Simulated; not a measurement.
# Charge state 0 of Br_O in ZnP2O6 (C2/c), part 2 of 2

One charge state (0) of a substitutional impurity in ZnP2O6 (C2/c), run in a cell of 72 host atoms with 1 O taken out and 1 Br put in.

Plane-wave PAW DFT, PBEsol; relaxation and single points of a defect supercell.

So far: Set-up; Relaxation, PBEsol.

## Step 2: Relaxation, PBEsol (continued)

Level of this step: plane-wave PAW DFT, PBEsol; relaxation of all atoms of a defect supercell.

Relaxation path:

```tsv
step	energy less that of the first step (eV)	largest force component (eV/Å)
1	0.0000	46.0076
2	-10.1370	10.7001
3	-13.6528	3.3769
4	-14.5904	1.9594
5	-15.1171	1.1695
6	-15.5310	1.0507
7	-15.8873	1.1695
8	-15.6320	3.2372
9	-16.1675	0.4707
10	-16.2247	0.3252
11	-16.1753	0.6329
12	-16.2691	0.1325
13	-16.2694	0.1834
14	-16.1888	0.6043
15	-16.2806	0.1919
16	-16.2629	0.2222
17	-16.2849	0.0308
18	-16.2852	0.0209
19	-16.2851	0.0702
20	-16.2854	0.0124
```

Relaxation steps 8, 11, 14, 16, 19 were tried and not accepted.

The atoms that moved most (Å, from the sites as typed, ahead of the random displacement, the mean shift of all atoms taken out):

```tsv
atom	dx	dy	dz	length
Br45	-0.510	-1.017	0.199	1.155
O29	0.484	0.197	0.166	0.549
O39	-0.179	-0.133	0.290	0.366
O62	0.308	0.144	-0.015	0.341
P13	0.304	0.086	0.027	0.317
O56	-0.011	-0.291	-0.031	0.293
O33	-0.163	0.079	-0.223	0.288
O38	0.018	-0.124	-0.227	0.259
```

The largest force component ends at 0.0124 eV/Å, within the tolerance of 0.02 eV/Å. The energy fell by 16.29 eV, counted from the randomly displaced start.

Neighbours of Br45 at the end:

```tsv
atom	distance (Å)
Zn6	2.368
P13	2.456
O43	2.699
O39	2.750
O33	2.780
Zn3	2.871
O57	3.057
O29	3.059
O71	3.107
O38	3.117
```

## Step 3: Single point

The relaxed structure is kept and the sampling changed to a 2×2×2 shifted mesh. This run also reports how far each state near the gap is spread, and the spin density at the nuclei.

The sampling is now a 2×2×2 shifted mesh.

q0_M1.point/input.yaml reads:

```yaml
crystal:
  checkpoint: "../q0_M1.relax.run"
  host: checkpoint
basis:
  ecutwfc: 420
  xc_grid: 2
hamiltonian:
  xc: pbesol
kpoints:
  mp_grid: { grid: [2, 2, 2], shift: [0.5, 0.5, 0.5] }
magnetization:
  spin_polarized: true
  initial_magnetization: 1
  spin_locking: { lock_magnetization: hard }
scf:
  occupations: { method: fermi_dirac, width: 0.01 }
  max_iter: 60
output:
  forces: true
  eigenvalues: true
  charged_corrections:
    epsilon: [2.92, 3.0, 2.95]
    static_epsilon: [[6.07, 0.0, -0.33], [0.0, 7.97, 0.0], [-0.33, 0.0, 7.91]]
    defect_position: [0.479477, 0.676018, 0.447377]
  eigenstates: { localisation: true }
  populations: true
  efg: {}
  band_densities: [{ bands: [v1, v1] }, { bands: [c1, c1] }]
  write_density: true
  write_potential: true
  volumetric_format: npy
  elf: true
checkpoint:
  read: "../q0_M1.relax.run"
  write: "../q0_M1.point.run"
  compress: false
  write_wavefunctions: false
  write_every: 100000
```

Launch:

```
$ dft run input.yaml --threads 4 --pin off --max-ram 7536MiB --backend cpu --events-out ev --progress --plain --runs-dir out
```

Numbers of over 12 decimals in the logs are rounded to 6 here.

Output:

```text
[...]
crystal.checkpoint: the structure is that of <dir>, a `relax` run, at its step 20: its result, under pbesol at a charge of 0 e; 72 atoms read, 0 with a starting moment; crystal.structure_sha256 for this input is
[...]
Crystal: 72 atoms, lattice volume = 823.122 Å³
Basis set: ecut = 420 eV, 16069 PW (Γ), exchange–correlation on 144×128×180 points (8 copies of the dense FFT grid, shifted against one another)
Bands: 305, of which v1, the nominal top of the filled ones, is band 233 counted from 1 (232 counted from 0)
Symmetry: 1 space group operations
[...]
k-points: 4 of 8 (time reversal used)
[...]
Stability of the state it starts from, as read at its close in the collinear treatment: not read negative (Ritz values of 1 − χ₀K, real part plus size of imaginary part, from 1.0 to 1.3, by its mixing steps under no symmetry); [...]
Starting moments: Σ|m| = 1 μB on 72 of 72 sites; this step starts from the density that it was given
[...]
iter 1 solved again at ethr=3.39e-7 eV; its pass at ethr=3.10e-3 eV (dr2=1.58e-3 eV) is discarded
[...]
SCF iter   6: F=-67208.291511 eV  HF=-67208.291511 eV  |F-HF|=2.12e-9  |Δ(HF+E_count)|=   3.37e-8  Δρ=6.45e-7 (↑6.41e-7 ↓6.45e-7)  dr2=1.36e-8  dr2_m=1.04e-10  M=1.000 μB ∫|m|=1.056 μB  ethr=2.07e-11  ⟨swp⟩=9.6  Hψ=15238  notcnv=0
SCF 1 converged in 6 iterations: F = -67208.291511 eV  dr2 = 1.36e-8
[...]
SCF converged after 6 iterations
[...]
Magnetization: 1.0000 μB (233.0000 up, 232.0000 down)
Absolute magnetization: 1.0541 μB (∫|ρ↑−ρ↓|, with the PAW one-centre terms)
[...]
Per-site moments (μB) at R_I (Å): [(0.000948988, 0.798714), (-2.3625300426773707e-5, 0.813376), (-6.989131035095029e-5, 0.812481), [... 69 left out ...]
Free energy (F): -67208.291511 eV
[...]
Internal energy: -67208.291511 eV  (E = F + TS)
E sigma→0 (E₀):  -67208.291511 eV
Fermi energy:    7.887552 (↑ 8.635217, ↓ 6.764505) eV
[...]
--- Forces (eV/Å), atoms counted from 1 ---
  atom   1  Zn    -0.00139838     0.00192629     0.00363394
  atom   2  Zn    -0.00188633    -0.00136466     0.00349926
  atom   3  Zn    -0.00201572     0.00550139     0.00070961
  [... 2 atoms left out ...]
  atom   6  Zn     0.00049381     0.00064129    -0.01094038
  [... 6 atoms left out ...]
  atom  13  P     -0.00258692     0.00601428     0.00313431
  [... 14 atoms left out ...]
  atom  28  O     -0.00835033     0.00338009     0.01100058
  [... 16 atoms left out ...]
  atom  45  Br     0.00698075    -0.00256890    -0.00457268
  [... 5 atoms left out ...]
  atom  51  O      0.00298839     0.00378717     0.00223686
  [... 10 atoms left out ...]
  atom  62  O     -0.00085073     0.00041069     0.00554304
  [... 5 atoms left out ...]
  atom  68  O      0.00422736    -0.00206738    -0.00301679
  [... 1 atom left out ...]
  atom  70  O     -0.00202201    -0.00205337    -0.00437629
  atom  71  O     -0.00280875    -0.00652548    -0.01303871
  [... 1 atom left out ...]
  max |Σ_I F_I| component: 1.06e-5 eV/Å
--- PAW observables at the nuclei: V_zz in 10²¹ V/m², potentials from the cell's mean, atoms counted from 1 ---
  [... 4 lines on atoms farther from the defect left out ...]
  atom   3  Zn V_zz =    -3.615641   η = 0.8429   by run symmetry: allowed
            electrostatic potential = -3942.143525 V   contact ρ = 166242.934105 e/Å³   contact ρ_s (e/Å³): all electrons -0.021765, valence -0.021262
  [... 4 lines on atoms farther from the defect left out ...]
  atom   6  Zn V_zz =    -5.407643   η = 0.6363   by run symmetry: allowed
[...]
atom  13  P  V_zz =   -11.439287   η = 0.1786   by run symmetry: allowed
[...]
atom  28  O  V_zz =    +9.803378   η = 0.3216   by run symmetry: allowed
[...]
atom  45  Br V_zz =   -22.867258   η = 0.8792   by run symmetry: allowed
[...]
atom  51  O  V_zz =   +13.087219   η = 0.4673   by run symmetry: allowed
[...]
atom  62  O  V_zz =   +12.133738   η = 0.4941   by run symmetry: allowed
[...]
atom  68  O  V_zz =    +8.949219   η = 0.5461   by run symmetry: allowed
[...]
atom  70  O  V_zz =    +9.232379   η = 0.6619   by run symmetry: allowed
[...]
atom  71  O  V_zz =    +9.470210   η = 0.4586   by run symmetry: allowed
[...]
--- Band table (eV; the first three rows and the last of 8) ---
[...]
[... further k-points left out ...]
--- Löwdin populations: 72 sites ---
  site symbol       q [e]    m [muB]
     0     Zn     10.4822     0.0030
     1     Zn     10.4818     0.0001
     2     Zn     10.4951    -0.0007
  [... 2 atoms left out ...]
     5     Zn     10.5380    -0.0016
  [... 6 atoms left out ...]
    12      P      3.4851     0.4599
  [... 14 atoms left out ...]
    27      O      6.8714     0.0009
  [... 16 atoms left out ...]
    44     Br      7.1863     0.3132
  [... 5 atoms left out ...]
    50      O      6.7003     0.0473
  [... 10 atoms left out ...]
    61      O      6.6915     0.0886
  [... 5 atoms left out ...]
    67      O      6.8889    -0.0003
  [... 1 atom left out ...]
    69      O      6.8999    -0.0007
    70      O      6.9022     0.0005
  [... 1 atom left out ...]
  spilling = 0.015190 (of n_electrons = 465.000000)
--- Band densities, each state counted as filled ---
  window                                       electrons  max residual (eV)  cut levels
  bands: [v1, v1]                    1.000000 + 1.000000             3.5e-4           0
  bands: [c1, c1]                    1.000000 + 1.000000             4.9e-4           0
```

Elapsed: 3.8 min, on 4 threads of Arm Neoverse V1, shared host; peak memory 5.1 GiB.

The column dr2 measures how far the density is from self-consistency, as an energy; F and HF (Harris–Foulkes) agree once it is small.

Under PBEsol at a 2×2×2 shifted mesh the largest force component on this structure is 0.02 eV/Å.

States next to the filling edge at the first k-point, on the run's own zero (eigenstates.tsv). The participation number counts the atoms that a state is spread over, of 72; bands count from 0.

```tsv
spin	band	energy (eV)	occupation	participation	largest share on	share
down	226	4.429	1.00	35.2	O32	0.07
down	227	4.472	1.00	33.8	O67	0.06
down	228	4.491	1.00	26.6	O41	0.07
down	229	4.543	1.00	32.1	O29	0.08
down	230	5.076	1.00	4.3	Br45	0.45
down	231	5.193	1.00	5.2	Br45	0.40
down	232	8.330	0.00	4.3	P13	0.34
down	233	9.833	0.00	62.2	Zn2	0.03
down	234	10.935	0.00	27.7	Zn3	0.14
down	235	11.032	0.00	53.2	Zn3	0.05
down	236	11.199	0.00	38.9	Zn7	0.10
up	227	4.466	1.00	33.9	O67	0.06
up	228	4.486	1.00	27.1	O41	0.08
up	229	4.527	1.00	33.6	O29	0.06
up	230	4.971	1.00	4.2	Br45	0.46
up	231	5.119	1.00	5.9	Br45	0.37
up	232	7.436	1.00	4.2	Br45	0.33
up	233	9.817	0.00	62.3	Zn2	0.03
up	234	10.896	0.00	25.1	Zn3	0.15
up	235	11.001	0.00	50.7	Zn6	0.05
up	236	11.188	0.00	37.9	Zn7	0.10
up	237	11.232	0.00	31.2	P13	0.13
```

Under PBEsol at the first k-point of a 2×2×2 shifted mesh, the highest filled state is spin up, spread over 4 of 72 atoms, and the lowest empty one, 0.89 eV above it, is spin down, spread over 4 of 72 atoms.

Löwdin populations of the atoms near the centre, and their excess over far atoms of the same element, which can also hold differences between inequivalent host sites (the log counts sites from 0):

```tsv
atom	distance from the centre (Å)	electrons	excess
Br45	1.15	7.186	-
P13	1.80	3.485	0.656
Zn6	2.21	10.538	0.058
Zn3	2.27	10.495	0.015
O28	2.72	6.871	0.038
O51	2.72	6.700	-0.133
O70	2.74	6.900	0.067
O71	2.74	6.902	0.069
```

The largest moments in the atoms' spheres: Br45 0.22, P13 0.09, O62 0.08, O51 0.05, O29 0.02, O33 0.01 μB.

Contact couplings A = (2/3) μ0 ge μB gN μN ρs / (2S h), for each element's most abundant magnetic isotope:

```tsv
atom	isotope	distance from the centre (Å)	contact spin density (e/Å³)	A (MHz)
P13	31P	1.80	12.1	3242.6
Br45	79Br	1.15	1.93	320.7
O62	17O	2.88	0.688	-61.8
O51	17O	2.72	0.541	-48.6
P16	31P	5.21	0.0327	8.8
P18	31P	3.34	-0.0266	-7.1
O33	17O	3.34	0.0629	-5.6
O29	17O	2.92	0.0587	-5.3
O43	17O	3.00	0.0506	-4.5
O28	17O	2.72	0.0455	-4.1
```

Spin density in the ab plane at fractional z = 0.447, through the centre, with atoms of Zn and P and O within 0.45 Å of it.

Ten even steps from '0' (0.00 e/Å³) to '9' (0.19 e/Å³), each cell a mean:
```
00000000001000000000000000000
00000000013100014300000000000
00000000000000003510000000000
00000000000123420000000000000
00000000000159951000000000000
00000000000013431000000000000
00000000000000000000000000000
00000000001221000000000000000
00000000000122000000000000000
00000000000000000000000000000
00000000000000000000000000000
00000000000000000000000000000
00000000000000000000000000000
00000000000000000000000000000
00000000000000000000000000000
00000000000000000000000000000
00000000000000000000000000000
00000000000000000000000000000
00000000000000000000000000000
00000000000000000000000000000
00000000000000000000000000000
00000000000000000000000000000
00000000000000000000000000000
00000000000000000000000000000
```
Columns run along a (10.2 Å), rows up along b (9.5 Å). Atoms in or near the plane, at fractional coordinates: Zn at (0.17, 0.06), Zn at (0.69, 0.57), P at (0.43, 0.83), P at (0.94, 0.31), O at (0.36, 0.98), O at (0.86, 0.45), O at (0.34, 0.42), O at (0.98, 0.17), O at (0.10, 0.44), O at (0.60, 0.95).

Electrostatic potential energy in the ab plane at fractional z = 0.447, through the centre, with atoms of Zn and P and O within 0.45 Å of it. With pseudopotentials it is smooth inside the atoms' cores, unlike the true potential.

Ten even steps from '0' (-38 eV) to '9' (12 eV), each cell a mean:
```
99986568500277872259999888899
99999999720132440027998547999
99999999986300042148888647999
98888999998400047888889999999
87667899998742368999999999999
85336899999887889999999999999
86446899999888999999999999999
98777899998767899999999999999
99889999998657899875689999999
99999999998778999631147999999
99999999998889999620026999999
99999999999899999731137999999
87689999989999999875468768988
62028999535899999998898313666
31027888202799999999998411200
15578888634899998888999865000
16899889999999986567899996100
57999999999999975336899998632
27999999999999986446899999720
05988899999999998778999999710
16864468999999999989999999841
88731126999999999999999998887
99620015899999999999999988899
99842136733699999899999988899
```
Columns run along a (10.2 Å; values clipped at the 3rd and 97th percentile), rows up along b (9.5 Å). Atoms in or near the plane, at fractional coordinates: Zn at (0.17, 0.06), Zn at (0.69, 0.57), P at (0.43, 0.83), P at (0.94, 0.31), O at (0.36, 0.98), O at (0.86, 0.45), O at (0.34, 0.42), O at (0.98, 0.17), O at (0.10, 0.44), O at (0.60, 0.95).

Valence density in the ab plane at fractional z = 0.447, through the centre, with atoms of Zn and P and O within 0.45 Å of it. It is the smooth field of the valence electrons, not physical close to the nuclei.

Ten steps, logarithmic in the rise over the least value, from '0' (0 e/Å³) to '9' (31 e/Å³), each cell a mean:
```
00112211366531134541001222100
01110001355532245652112343100
01110000123321234542112343100
01110000001221222221111221000
01221000000122211000000000000
12232100000122110000000000000
12332100001121100000000000000
01221100011222100000000000000
00010000012222100012210000000
00000000011222100146631000000
00000000001111000259951000000
01100000001100000136641110000
13321001121100001112222332100
35552112344200011111012454321
35552112465310011110002454322
23331112354200001110001233311
22110001122100001211000012211
31000000000000012322100001233
42100000000000012332100001245
64100000000000001221000001356
53112210000000000000000000245
21147741000000000000000000122
00149962111100000000000001100
00125642344310012210000111100
```
Columns run along a (10.2 Å), rows up along b (9.5 Å). Atoms in or near the plane, at fractional coordinates: Zn at (0.17, 0.06), Zn at (0.69, 0.57), P at (0.43, 0.83), P at (0.94, 0.31), O at (0.36, 0.98), O at (0.86, 0.45), O at (0.34, 0.42), O at (0.98, 0.17), O at (0.10, 0.44), O at (0.60, 0.95).

From the caveats of place-levels on the PBEsol run of this state at a 2×2×2 shifted mesh, each cut to its opening words:

- charge 0 (1 μB): the far atoms show a dipole or second moment of the defect's charge, for which the correction takes or leaves out 0.08 eV: further moments aren't read, and the [...]
- charge 0 (1 μB): its displacements don't fall off away from the defect: farther atoms stand 0.08 Å off the host's places

## Step 4: Outcome

```json
{
 "charge": "0",
 "total moment": "1.00 μB, locked in the input",
 "energy gained in the first finished relaxation of this state as set up": "16.29 eV, from the randomly displaced start",
 "largest displacement from the ideal sites": "1.15 Å",
 "neighbours of Br45": "Zn 2.37, P 2.46, O 2.70, O 2.75, O 2.78, Zn 2.87 Å",
 "move of Br45 off its site": "1.15 Å",
 "highest filled state at the first k-point": "spin up, spread over 4 of 72 atoms",
 "lowest empty state at the first k-point": "0.89 eV above it, spin down, spread over 4 of 72 atoms",
 "largest contact hyperfine coupling": "3243 MHz (31P, P13)"
}
```

At charge 0 the cell relaxes by 16.29 eV from its start (a figure that depends in part on that start) in its first finished relaxation; after the last one (PBEsol) atoms stand up to 1.15 Å from the ideal sites; at the first k-point the highest filled state is spread over 4 of 72 atoms and the lowest empty one lies 0.89 eV above it. place-levels (PBEsol) holds charge 0 at 1 μB, and puts (+1/0) at 3.67 eV above the valence top, with a gap of 4.82 eV. The energy fell by 16.285 eV from the randomly displaced start; against the sites as typed, Br45 ends farthest off, by 1.15 Å, once the mean shift is taken out. Br45 ends 1.15 Å from where it was put, so the defect's name tells the start alone. Limits: PBEsol makes the gap too small and tends to spread out bound carriers.

[Logs are printed without paths, hosts, clocks, repeated set-up lines and the standing remarks that a program may print on its own settings, such as how far it seeks lower states.]

[Hosts, paths, dates, database ids (printed as entryN), source tags and the programs' standing remarks are cut or masked in the printed files.]

[A defect's name tells the site on which it was built; relaxed atoms can leave that site.]

[For some hosts the program warned that the k-mesh of the response run may be too coarse for force constants and the static dielectric constant; such warnings are not shown here.]
